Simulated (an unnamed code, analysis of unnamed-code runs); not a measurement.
**BP (F-43m): Zn_B, q = 0**

How does the lattice of BP (F-43m) respond to Zn_B at charge 0, and which states lie at the filling edge? The model is a cell of 64 host atoms with 1 B taken out and 1 Zn put in.

Program: the unnamed code. Level of theory: plane-wave PAW DFT, LDA; relaxation and single points of a defect supercell. Results are calculated unless marked as measured.

### Step 1. The structure

The cell holds 64 atoms: 31 B, 32 P and 1 Zn. Its edges and angles: a = 8.981 Å, b = 8.981 Å, c = 8.981 Å, α = 90.0°, β = 90.0°, γ = 90.0°. It derives from BP (space group F-43m). Nearest the centre at fractional (0.500, 0.500, 0.500): Zn57 at 0.00 Å, P8 at 1.94 Å, P53 at 1.94 Å, P31 at 1.94 Å, P46 at 1.94 Å, B27 at 3.18 Å, B19 at 3.18 Å, B12 at 3.18 Å.

The host's dielectric constants go in as inputs: 9.30 for the electrons alone, 9.45 with the ions, computed on the host (DFPT, PBEsol, on the LDA cell), and a cell off the functional's own equilibrium shifts the ionic part.

The cell's shortest repeat is 9.0 Å.

Spin is on, and the cell's moment is fixed at 1 μB.

### Step 2. Geometry, LDA

Random displacements of about 0.05 Å break the site symmetry at the start, so that the relaxation can reach a distorted minimum if there is one. Forces are taken at the zone centre alone. The electron count is odd, so at least one spin is unpaired; this run locks the moment at 1 μB.

q0_M1.relax_smeared/input.yaml

```yaml
crystal:
  lattice:
    - [8.98063008, 0.0, 0.0]
    - [0.0, 0.0, -8.98063008]
    - [0.0, 8.98063008, 0.0]
  atoms:
    - { symbol: B, position: [0.0, 0.0, 0.0] }
    - { symbol: B, position: [0.0, 0.25, 0.25] }
    - { symbol: B, position: [0.25, 0.0, 0.25] }
    - { symbol: B, position: [0.25, 0.25, 0.0] }
    - { symbol: P, position: [0.125, 0.125, 0.375] }
    - { symbol: P, position: [0.125, 0.375, 0.125] }
    - { symbol: P, position: [0.375, 0.125, 0.125] }
    - { symbol: P, position: [0.375, 0.375, 0.375] }
    - { symbol: B, position: [0.0, 0.0, 0.5] }
    - { symbol: B, position: [0.0, 0.25, 0.75] }
    - { symbol: B, position: [0.25, 0.0, 0.75] }
    - { symbol: B, position: [0.25, 0.25, 0.5] }
    - { symbol: P, position: [0.125, 0.125, 0.875] }
    - { symbol: P, position: [0.125, 0.375, 0.625] }
    - { symbol: P, position: [0.375, 0.125, 0.625] }
    - { symbol: P, position: [0.375, 0.375, 0.875] }
    - { symbol: B, position: [0.0, 0.5, 0.0] }
    - { symbol: B, position: [0.0, 0.75, 0.25] }
    - { symbol: B, position: [0.25, 0.5, 0.25] }
    - { symbol: B, position: [0.25, 0.75, 0.0] }
    - { symbol: P, position: [0.125, 0.625, 0.375] }
    - { symbol: P, position: [0.125, 0.875, 0.125] }
    - { symbol: P, position: [0.375, 0.625, 0.125] }
    - { symbol: P, position: [0.375, 0.875, 0.375] }
    - { symbol: B, position: [0.0, 0.5, 0.5] }
    - { symbol: B, position: [0.0, 0.75, 0.75] }
    - { symbol: B, position: [0.25, 0.5, 0.75] }
    - { symbol: B, position: [0.25, 0.75, 0.5] }
    - { symbol: P, position: [0.125, 0.625, 0.875] }
    - { symbol: P, position: [0.125, 0.875, 0.625] }
    - { symbol: P, position: [0.375, 0.625, 0.625] }
    - { symbol: P, position: [0.375, 0.875, 0.875] }
    - { symbol: B, position: [0.5, 0.0, 0.0] }
    - { symbol: B, position: [0.5, 0.25, 0.25] }
    - { symbol: B, position: [0.75, 0.0, 0.25] }
    - { symbol: B, position: [0.75, 0.25, 0.0] }
    - { symbol: P, position: [0.625, 0.125, 0.375] }
    - { symbol: P, position: [0.625, 0.375, 0.125] }
    - { symbol: P, position: [0.875, 0.125, 0.125] }
    - { symbol: P, position: [0.875, 0.375, 0.375] }
    - { symbol: B, position: [0.5, 0.0, 0.5] }
    - { symbol: B, position: [0.5, 0.25, 0.75] }
    - { symbol: B, position: [0.75, 0.0, 0.75] }
    - { symbol: B, position: [0.75, 0.25, 0.5] }
    - { symbol: P, position: [0.625, 0.125, 0.875] }
    - { symbol: P, position: [0.625, 0.375, 0.625] }
    - { symbol: P, position: [0.875, 0.125, 0.625] }
    - { symbol: P, position: [0.875, 0.375, 0.875] }
    - { symbol: B, position: [0.5, 0.5, 0.0] }
    - { symbol: B, position: [0.5, 0.75, 0.25] }
    - { symbol: B, position: [0.75, 0.5, 0.25] }
    - { symbol: B, position: [0.75, 0.75, 0.0] }
    - { symbol: P, position: [0.625, 0.625, 0.375] }
    - { symbol: P, position: [0.625, 0.875, 0.125] }
    - { symbol: P, position: [0.875, 0.625, 0.125] }
    - { symbol: P, position: [0.875, 0.875, 0.375] }
    - { symbol: Zn, position: [0.5, 0.5, 0.5] }
    - { symbol: B, position: [0.5, 0.75, 0.75] }
    - { symbol: B, position: [0.75, 0.5, 0.75] }
    - { symbol: B, position: [0.75, 0.75, 0.5] }
    - { symbol: P, position: [0.625, 0.625, 0.875] }
    - { symbol: P, position: [0.625, 0.875, 0.625] }
    - { symbol: P, position: [0.875, 0.625, 0.625] }
    - { symbol: P, position: [0.875, 0.875, 0.875] }
  host:
    repeats: [2, 2, 2]
    atoms:
      - { symbol: B, position: [0.0, 0.0, 0.0] }
      - { symbol: B, position: [0.0, 0.5, 0.5] }
      # ... 6 more atoms of the perfect host
basis:
  ecutwfc: 420
  xc_grid: 2
hamiltonian:
  xc: lda
kpoints:
  mp_grid: { grid: [1, 1, 1] }
magnetization:
  spin_polarized: true
  initial_magnetization: 1
  spin_locking: { lock_magnetization: hard }
scf:
  occupations: { method: fermi_dirac, width: 0.01 }
  max_iter: 80
output:
  forces: true
  charged_corrections:
    epsilon: 9.3
    static_epsilon: 9.45
    defect_position: [0.5, 0.5, 0.5]
relax:
  f_tol: 0.01
  max_steps: 80
  random_displacement: { amplitude: 0.05, seed: 7582 }
checkpoint:
  write: "../q0_M1.relax_smeared.run"
  compress: false
  write_wavefunctions: true
  write_every: 100000
```

On the command line:

```sh
dft run input.yaml --threads 4 --pin off --max-ram 8478MiB --backend cpu --events-out ev --progress --plain --runs-dir out
```

Numbers of over 12 decimals in the logs are rounded to 6 here.

The log of the run:

```text
[... repeated set-up lines and file paths are left out, and long positions are rounded to six places ...]
Engine: dft, x86_64-unknown-linux-gnu
Pseudopotentials: kind: paw
Pseudopotential: B, paw, valence charge 3, recommended cutoff 420 eV (normal), B.paw
Pseudopotential: P, paw, valence charge 5, recommended cutoff 420 eV (normal), P.paw
Pseudopotential: Zn, paw, valence charge 12, recommended cutoff 420 eV (normal), Zn.paw
Functional definition: SPW92
  exchange = slater_x
  correlation = pw_c
Crystal: 64 atoms, lattice volume = 724.303 Å³
Basis set: ecut = 420 eV, 14147 PW (Γ), exchange–correlation on 128×128×128 points (8 copies of the dense FFT grid, shifted against one another)
Bands: 197, of which v1, the nominal top of the filled ones, is band 133 counted from 1 (132 counted from 0)
Symmetry: 1 space group operations
k-points: 1
Non-local potential: B, projectors of the file, l = 0: 2, l = 1: 2, l = 2: 1
Non-local potential: P, projectors of the file, l = 0: 2, l = 1: 2, l = 2: 2
Non-local potential: Zn, projectors of the file, l = 0: 2, l = 1: 2, l = 2: 3, l = 3: 1
PAW form: soft (Blöchl's): semilocal exchange-correlation on the pseudo side does not see the compensation charge
PAW frozen core: B, regenerated for the run's functional, and the local potential with it (the file was generated under x = pbe(κ = 0.804, μ = 0.219515), c = pbe(β = 0.066725))
PAW frozen core: P, regenerated for the run's functional, and the local potential with it (the file was generated under x = pbe(κ = 0.804, μ = 0.219515), c = pbe(β = 0.066725))
PAW frozen core: Zn, regenerated for the run's functional, and the local potential with it (the file was generated under x = pbe(κ = 0.804, μ = 0.219515), c = pbe(β = 0.066725))
PAW one-centre angular grid: B, 110 points (default); XC on 64 Gauss nodes
PAW one-centre angular grid: P, 110 points (default); XC on 64 Gauss nodes
PAW one-centre angular grid: Zn, 590 points (default); XC on 64 Gauss nodes
Initial density: superposition of atomic densities (chi_scale 0.1, normalization cell, long waves kept (reshape's long-wave potential 0.17 eV rms))
Starting moments: Σ|m| = 1 μB on 64 of 64 sites
Initial wavefunctions: pseudopotential atomic-orbital guess
Functional: x = slater, c = lda
SCF iter   1: F=—  HF=-31163.368295 eV  |F-HF|=—  |Δ(HF+E_count)|=         —  Δρ=4.91e-2 (↑4.91e-2 ↓4.82e-2)  dr2=7.62e1  dr2_m=7.41e-3  M=1.000 μB ∫|m|=1.002 μB  β_m=0.30  ethr=3.10e-3  ⟨swp⟩=7.0  Hψ=1994  notcnv=0  defer=44
preconditioner: auto → Resta (q_TF=auto, 2.307 Å⁻¹)  ε∞=5.0  [insulator: Δε(μ)=0.047 eV  Ē_g=11.203 eV  σ=0.010 eV  W_gap=0.83  n_scr=146 (ndim 8)  ℏωp=22.5 eV  f_vac=0.000  D(μ)=15.70/eV (n_scr^D=92)  ε∞_Penn≈5.0]
spin=Collinear: Resta preconditioning applied to the charge; magnetization (m = ρ↑ − ρ↓) channel mixes plain (no charge-response kernel on spin).
SCF iter   2: F=—  HF=-31147.518910 eV  |F-HF|=—  |Δ(HF+E_count)|=    1.58e1  Δρ=3.25e-2 (↑3.25e-2 ↓3.19e-2)  dr2=3.20e1  dr2_m=3.82e-3  M=1.000 μB ∫|m|=1.008 μB  β_m=0.56  ethr=3.10e-3  ⟨swp⟩=2.0  Hψ=726  notcnv=0  defer=106
SCF iter   3: F=—  HF=-31135.856576 eV  |F-HF|=—  |Δ(HF+E_count)|=    1.17e1  Δρ=6.00e-3 (↑6.00e-3 ↓5.97e-3)  dr2=1.03e0  dr2_m=4.04e-4  M=1.000 μB ∫|m|=1.025 μB  β_m=0.69  ethr=3.10e-3  ⟨swp⟩=3.0  Hψ=592  notcnv=0  defer=106
SCF iter   4: F=—  HF=-31135.683226 eV  |F-HF|=—  |Δ(HF+E_count)|=   1.73e-1  Δρ=4.47e-3 (↑4.28e-3 ↓4.47e-3)  dr2=3.78e-1  dr2_m=1.68e-4  M=1.000 μB ∫|m|=1.031 μB  β_m=0.53  ethr=3.88e-4  ⟨swp⟩=2.0  Hψ=693  notcnv=0  defer=116
SCF iter   5: F=—  HF=-31135.530827 eV  |F-HF|=—  |Δ(HF+E_count)|=   1.52e-1  Δρ=9.21e-4 (↑9.21e-4 ↓9.19e-4)  dr2=1.55e-2  dr2_m=3.51e-6  M=1.000 μB ∫|m|=1.031 μB  β_m=0.71  ethr=1.43e-4  ⟨swp⟩=3.0  Hψ=514  notcnv=0  defer=116
SCF iter   6: F=—  HF=-31135.531964 eV  |F-HF|=—  |Δ(HF+E_count)|=   1.14e-3  Δρ=2.55e-4 (↑2.55e-4 ↓2.54e-4)  dr2=1.15e-3  dr2_m=1.08e-6  M=1.000 μB ∫|m|=1.031 μB  β_m=0.79  ethr=5.84e-6  ⟨swp⟩=2.0  Hψ=484  notcnv=0  defer=116
SCF iter   7: F=—  HF=-31135.532975 eV  |F-HF|=—  |Δ(HF+E_count)|=   1.01e-3  Δρ=7.72e-5 (↑7.71e-5 ↓7.72e-5)  dr2=1.12e-4  dr2_m=4.52e-8  M=1.000 μB ∫|m|=1.031 μB  β_m=0.85  ethr=4.35e-7  ⟨swp⟩=2.0  Hψ=587  notcnv=0  defer=116
SCF iter   8: F=—  HF=-31135.532966 eV  |F-HF|=—  |Δ(HF+E_count)|=   9.87e-6  Δρ=1.09e-5 (↑1.04e-5 ↓1.09e-5)  dr2=4.69e-6  dr2_m=1.22e-8  M=1.000 μB ∫|m|=1.031 μB  β_m=0.84  ethr=4.23e-8  ⟨swp⟩=2.0  Hψ=498  notcnv=0  defer=116
SCF iter   9: F=-31135.532965 eV  HF=-31135.532965 eV  |F-HF|=8.58e-8  |Δ(HF+E_count)|=   3.69e-7  Δρ=3.84e-6 (↑3.39e-6 ↓3.84e-6)  dr2=2.65e-7  dr2_m=2.75e-9  M=1.000 μB ∫|m|=1.031 μB  ethr=9.43e-10  ⟨swp⟩=4.0  Hψ=1123  notcnv=0
SCF 1 converged in 9 iterations: F = -31135.532965 eV  dr2 = 2.65e-7
  greatest PAW one-centre occupation: 0.977 electrons in one spin orbital (limit 2), on the Zn atom at site 56 (counted from 0), in its partial waves of l = 2
relax step   1: F+E_penalty+E_count = -31135.53296506 eV  Δ(F+E_penalty+E_count) = +0.000e0 eV  max|allowed force component| = 4.051e0 eV/Å  Δτ_max = 0.0000 Å  (9 SCF iters, dr2 threshold 2.50e-6 eV, accepted)
[... the SCF cycles and remarks between the steps are left out from here to the last step ...]
relax step   2: F+E_penalty+E_count = -31138.62026944 eV  Δ(F+E_penalty+E_count) = -3.087e0 eV  max|allowed force component| = 8.367e-1 eV/Å  Δτ_max = 0.1979 Å  (7 SCF iters, dr2 threshold 1.00e-4 eV, accepted)
relax step   3: F+E_penalty+E_count = -31138.93178944 eV  Δ(F+E_penalty+E_count) = -3.115e-1 eV  max|allowed force component| = 9.520e-1 eV/Å  Δτ_max = 0.1247 Å  (6 SCF iters, dr2 threshold 4.37e-5 eV, accepted)
relax step   4: F+E_penalty+E_count = -31139.04949344 eV  Δ(F+E_penalty+E_count) = -1.177e-1 eV  max|allowed force component| = 2.564e-1 eV/Å  Δτ_max = 0.0827 Å  (6 SCF iters, dr2 threshold 5.66e-5 eV, accepted)
relax step   5: F+E_penalty+E_count = -31139.05642148 eV  Δ(F+E_penalty+E_count) = -6.928e-3 eV  max|allowed force component| = 6.773e-2 eV/Å  Δτ_max = 0.0204 Å  (5 SCF iters, dr2 threshold 4.77e-6 eV, accepted)
relax step   6: F+E_penalty+E_count = -31139.02433904 eV  Δ(F+E_penalty+E_count) = +3.208e-2 eV  max|allowed force component| = 2.915e-1 eV/Å  Δτ_max = 0.0285 Å  (7 SCF iters, dr2 threshold 3.20e-7 eV, rejected (line search))
relax step   7: F+E_penalty+E_count = -31139.05910976 eV  Δ(F+E_penalty+E_count) = -2.688e-3 eV  max|allowed force component| = 3.380e-2 eV/Å  Δτ_max = 0.0103 Å  (7 SCF iters, accepted)
relax step   8: F+E_penalty+E_count = -31139.05957652 eV  Δ(F+E_penalty+E_count) = -4.668e-4 eV  max|allowed force component| = 1.726e-2 eV/Å  Δτ_max = 0.0061 Å  (6 SCF iters, accepted)
relax step   9: F+E_penalty+E_count = -31139.05975441 eV  Δ(F+E_penalty+E_count) = -1.779e-4 eV  max|allowed force component| = 4.933e-3 eV/Å  Δτ_max = 0.0024 Å  (5 SCF iters, accepted)
SCF iter   1: F=—  HF=-31139.059110 eV  |F-HF|=—  |Δ(HF+E_count)|=         —  Δρ=2.52e-5 (↑1.92e-5 ↓2.52e-5)  dr2=1.35e-5  dr2_m=3.66e-7  M=1.000 μB ∫|m|=1.050 μB  β_m=0.30  ethr=6.78e-8  ⟨swp⟩=4.0  Hψ=918  notcnv=0  defer=116
SCF iter   2: F=—  HF=-31139.059767 eV  |F-HF|=—  |Δ(HF+E_count)|=   6.57e-4  Δρ=1.67e-5 (↑1.33e-5 ↓1.67e-5)  dr2=5.20e-6  dr2_m=1.48e-7  M=1.000 μB ∫|m|=1.050 μB  β_m=0.56  ethr=5.11e-9  ⟨swp⟩=2.0  Hψ=461  notcnv=0  defer=116
SCF iter   3: F=—  HF=-31139.059766 eV  |F-HF|=—  |Δ(HF+E_count)|=   1.27e-6  Δρ=3.14e-6 (↑2.95e-6 ↓3.14e-6)  dr2=1.64e-7  dr2_m=2.40e-9  M=1.000 μB ∫|m|=1.050 μB  β_m=0.61  ethr=1.96e-9  ⟨swp⟩=2.0  Hψ=450  notcnv=0  defer=116
iter 4 did not close the SCF: its close was put off for a magnetic moment that had not settled (scf_convergence_deferred on its scf_iter line)
SCF iter   4: F=-31139.059766 eV  HF=-31139.059766 eV  |F-HF|=1.09e-7  |Δ(HF+E_count)|=   1.76e-8  Δρ=2.01e-6 (↑1.89e-6 ↓2.01e-6)  dr2=6.92e-8  dr2_m=2.92e-10  M=1.000 μB ∫|m|=1.050 μB  β_m=0.50  ethr=3.77e-11  ⟨swp⟩=4.0  Hψ=1125  notcnv=0
SCF iter   5: F=-31139.059766 eV  HF=-31139.059766 eV  |F-HF|=6.08e-10  |Δ(HF+E_count)|=   2.81e-8  Δρ=3.47e-7 (↑3.47e-7 ↓3.37e-7)  dr2=2.52e-9  dr2_m=2.49e-11  M=1.000 μB ∫|m|=1.050 μB  ethr=2.61e-11  ⟨swp⟩=2.0  Hψ=1103  notcnv=0
SCF 10 converged in 5 iterations: F = -31139.059766 eV  dr2 = 2.52e-9
relax step  10: F+E_penalty+E_count = -31139.05976559 eV  Δ(F+E_penalty+E_count) = -1.117e-5 eV  max|allowed force component| = 2.139e-3 eV/Å  Δτ_max = 0.0007 Å  (5 SCF iters, accepted)
NSCF: frozen V_eff on 1 k-points
the band table was solved once a step of the walk had ended and its energy, with any forces and stress, was formed, with the checks that follow a solve (2141 applications of the Hamiltonian). They found nothing against the state; [...]
SCF converged after 5 iterations
Magnetization: 1.0000 μB (133.0000 up, 132.0000 down)
Absolute magnetization: 1.0515 μB (∫|ρ↑−ρ↓|, with the PAW one-centre terms)
Spin contamination: 0.0003 ħ² per cell (⟨S²⟩ above its minimum at these occupations)
Per-site moments (μB) at R_I (Å): [(0.00817821, 0.802013), (0.00644864, 0.800026), (0.00744684, 0.799847), [... 61 left out ...]
Free energy (F): -31139.059766 eV
Harris-Foulkes:  -31139.059766 eV  (|F-HF|=6.08e-10)
Internal energy: -31139.059572 eV  (E = F + TS)
E sigma→0 (E₀):  -31139.059669 eV
Entropy (-TS):   -0.000194 eV (-0.003 meV/atom)
Fermi energy:    10.029444 (↑ 10.434137, ↓ 10.005823) eV
--- Per-component energies (eV) ---
  E_band       = 816.816429
  E_kinetic    = 4083.816904
  E_local      = -4317.828452  (includes V_loc(G=0)·N_el)
  E_nonlocal   = 2105.706331
  E_hartree    = 1483.175620
  E_xc         = -3153.956815
  E_vxc        = -3270.331198  (∫ρ·V_xc dr)
  E_paw        = -21285.849135  (= ΣΔE_a)
  E_vpaw       = -750.898378  (= ΣTr[D̂ρ^β])
  E_aug_tail   = -0.000393  (compensation charges beyond the density's cutoff)
  E_ewald      = -10060.856884
  E_core_change = 6.733252  (= ΣΔE_core)
  E_smearing   = -0.000194  (= −TS)
  E_closure    = -0.000000  (closes the sum)
  Σ components = -31139.059766   (vs F -31139.059766, Δ=0.00e0)
--- Forces (eV/Å), atoms counted from 1 ---
  atom   1  B     -0.00020651    -0.00018900     0.00029312
  atom   2  B     -0.00006650    -0.00013797     0.00040449
  [... 5 atoms left out ...]
  atom   8  P      0.00103263     0.00053741    -0.00213925
  [... 3 atoms left out ...]
  atom  12  B     -0.00022834     0.00037461     0.00058257
  [... 6 atoms left out ...]
  atom  19  B     -0.00051055    -0.00049171     0.00082972
  [... 7 atoms left out ...]
  atom  27  B     -0.00051615    -0.00008702     0.00043844
  [... 3 atoms left out ...]
  atom  31  P      0.00044371     0.00069625    -0.00020221
  [... 10 atoms left out ...]
  atom  42  B     -0.00017120    -0.00043476     0.00021431
  [... 1 atom left out ...]
  atom  44  B     -0.00067988    -0.00058237    -0.00006960
  [... 1 atom left out ...]
  atom  46  P      0.00111698     0.00075417    -0.00038675
  [... 6 atoms left out ...]
  atom  53  P      0.00082841    -0.00007142     0.00015265
  [... 3 atoms left out ...]
  atom  57  Zn    -0.00184006    -0.00083053    -0.00038723
  [... 7 atoms left out ...]
  max |Σ_I F_I| component: 1.84e-5 eV/Å
--- Band table (eV) ---
  k-point 0 ↑: bands = ["-6.0725", "-4.6117", "-4.6117", "-4.6017", [... 189 left out ...] "16.2371", "16.2694", "16.2696", "16.3294"]
  k-point 0 ↓: bands = ["-6.0553", "-4.5951", "-4.5950", "-4.5751", [... 189 left out ...] "16.2554", "16.2850", "16.2853", "16.3465"]
--- Relaxed structure (10 steps of the walk, 9 accepted, 0 SCFs on fresh bases) ---
  F+E_penalty+E_count = -31139.05976559 eV   max|allowed force component| = 2.139e-3 eV/Å
  atoms:
    - { symbol: B, position: [0.000465, 0.000232, -0.000498] }
    - { symbol: B, position: [9.155881367506715e-5, 0.250101, 0.249571] }
    [... 5 atoms left out ...]
    - { symbol: P, position: [0.362735, 0.359818, 0.361772] }
    [... 3 atoms left out ...]
    - { symbol: B, position: [0.245820, 0.245941, 0.498089] }
    [... 6 atoms left out ...]
    - { symbol: B, position: [0.246694, 0.499700, 0.245733] }
    [... 7 atoms left out ...]
    - { symbol: B, position: [0.245829, 0.501653, 0.753786] }
    [... 3 atoms left out ...]
    - { symbol: P, position: [0.362748, 0.637946, 0.639867] }
    [... 10 atoms left out ...]
    - { symbol: B, position: [0.500548, 0.247520, 0.752213] }
    [... 1 atom left out ...]
    - { symbol: B, position: [0.753176, 0.247517, 0.499590] }
    [... 1 atom left out ...]
    - { symbol: P, position: [0.639753, 0.360920, 0.638795] }
    [... 6 atoms left out ...]
    - { symbol: P, position: [0.640845, 0.637965, 0.361771] }
    [... 3 atoms left out ...]
    - { symbol: Zn, position: [0.498930, 0.501770, 0.497937] }
    [... 7 atoms left out ...]
```

The job ended after 27 s (4 threads of Intel Xeon 6975P-C (Granite Rapids), shared host; peak memory 1.2 GiB; 96 s of CPU time).

Relaxation path:

```tsv
step	energy less that of the first step (eV)	largest force component (eV/Å)
1	0.0000	4.0511
2	-3.0873	0.8367
3	-3.3988	0.9520
4	-3.5165	0.2564
5	-3.5235	0.0677
6	-3.4914	0.2915
7	-3.5261	0.0338
8	-3.5266	0.0173
9	-3.5268	0.0049
10	-3.5268	0.0021
```

Relaxation step 6 was tried and not accepted.

The atoms that moved most (Å, from the sites as typed, ahead of the random displacement, the mean shift of all atoms taken out):

```tsv
atom	dx	dy	dz	length
P46	0.127	0.127	0.127	0.220
P8	-0.115	-0.115	0.137	0.213
P53	0.137	-0.115	-0.115	0.213
P31	-0.115	0.137	-0.115	0.213
B34	-0.014	-0.043	0.037	0.059
B60	0.037	-0.014	-0.043	0.059
B51	0.037	-0.043	-0.014	0.059
B58	-0.014	0.037	-0.043	0.059
```

The largest force component ends at 0.0021 eV/Å, within the tolerance of 0.01 eV/Å. The energy fell by 3.53 eV, counted from the randomly displaced start.

Neighbours of Zn57 at the end:

```tsv
atom	distance (Å)
P53	2.148
P31	2.148
P8	2.149
P46	2.191
B19	3.203
B50	3.204
B28	3.204
B44	3.229
B59	3.229
B42	3.229
B51	3.232
B34	3.232
B60	3.232
B12	3.232
B27	3.232
B58	3.232
```

(Continued in part 2 of 2.)

[Logs are printed without paths, hosts, clocks, repeated set-up lines and the standing remarks that a program may print on its own settings, such as how far it seeks lower states.]

[Hosts, paths, dates, database ids (printed as entryN), source tags and the programs' standing remarks are cut or masked in the printed files.]

[A defect's name tells the site on which it was built; relaxed atoms can leave that site.]

[For some hosts the program warned that the k-mesh of the response run may be too coarse for force constants and the static dielectric constant; such warnings are not shown here.]
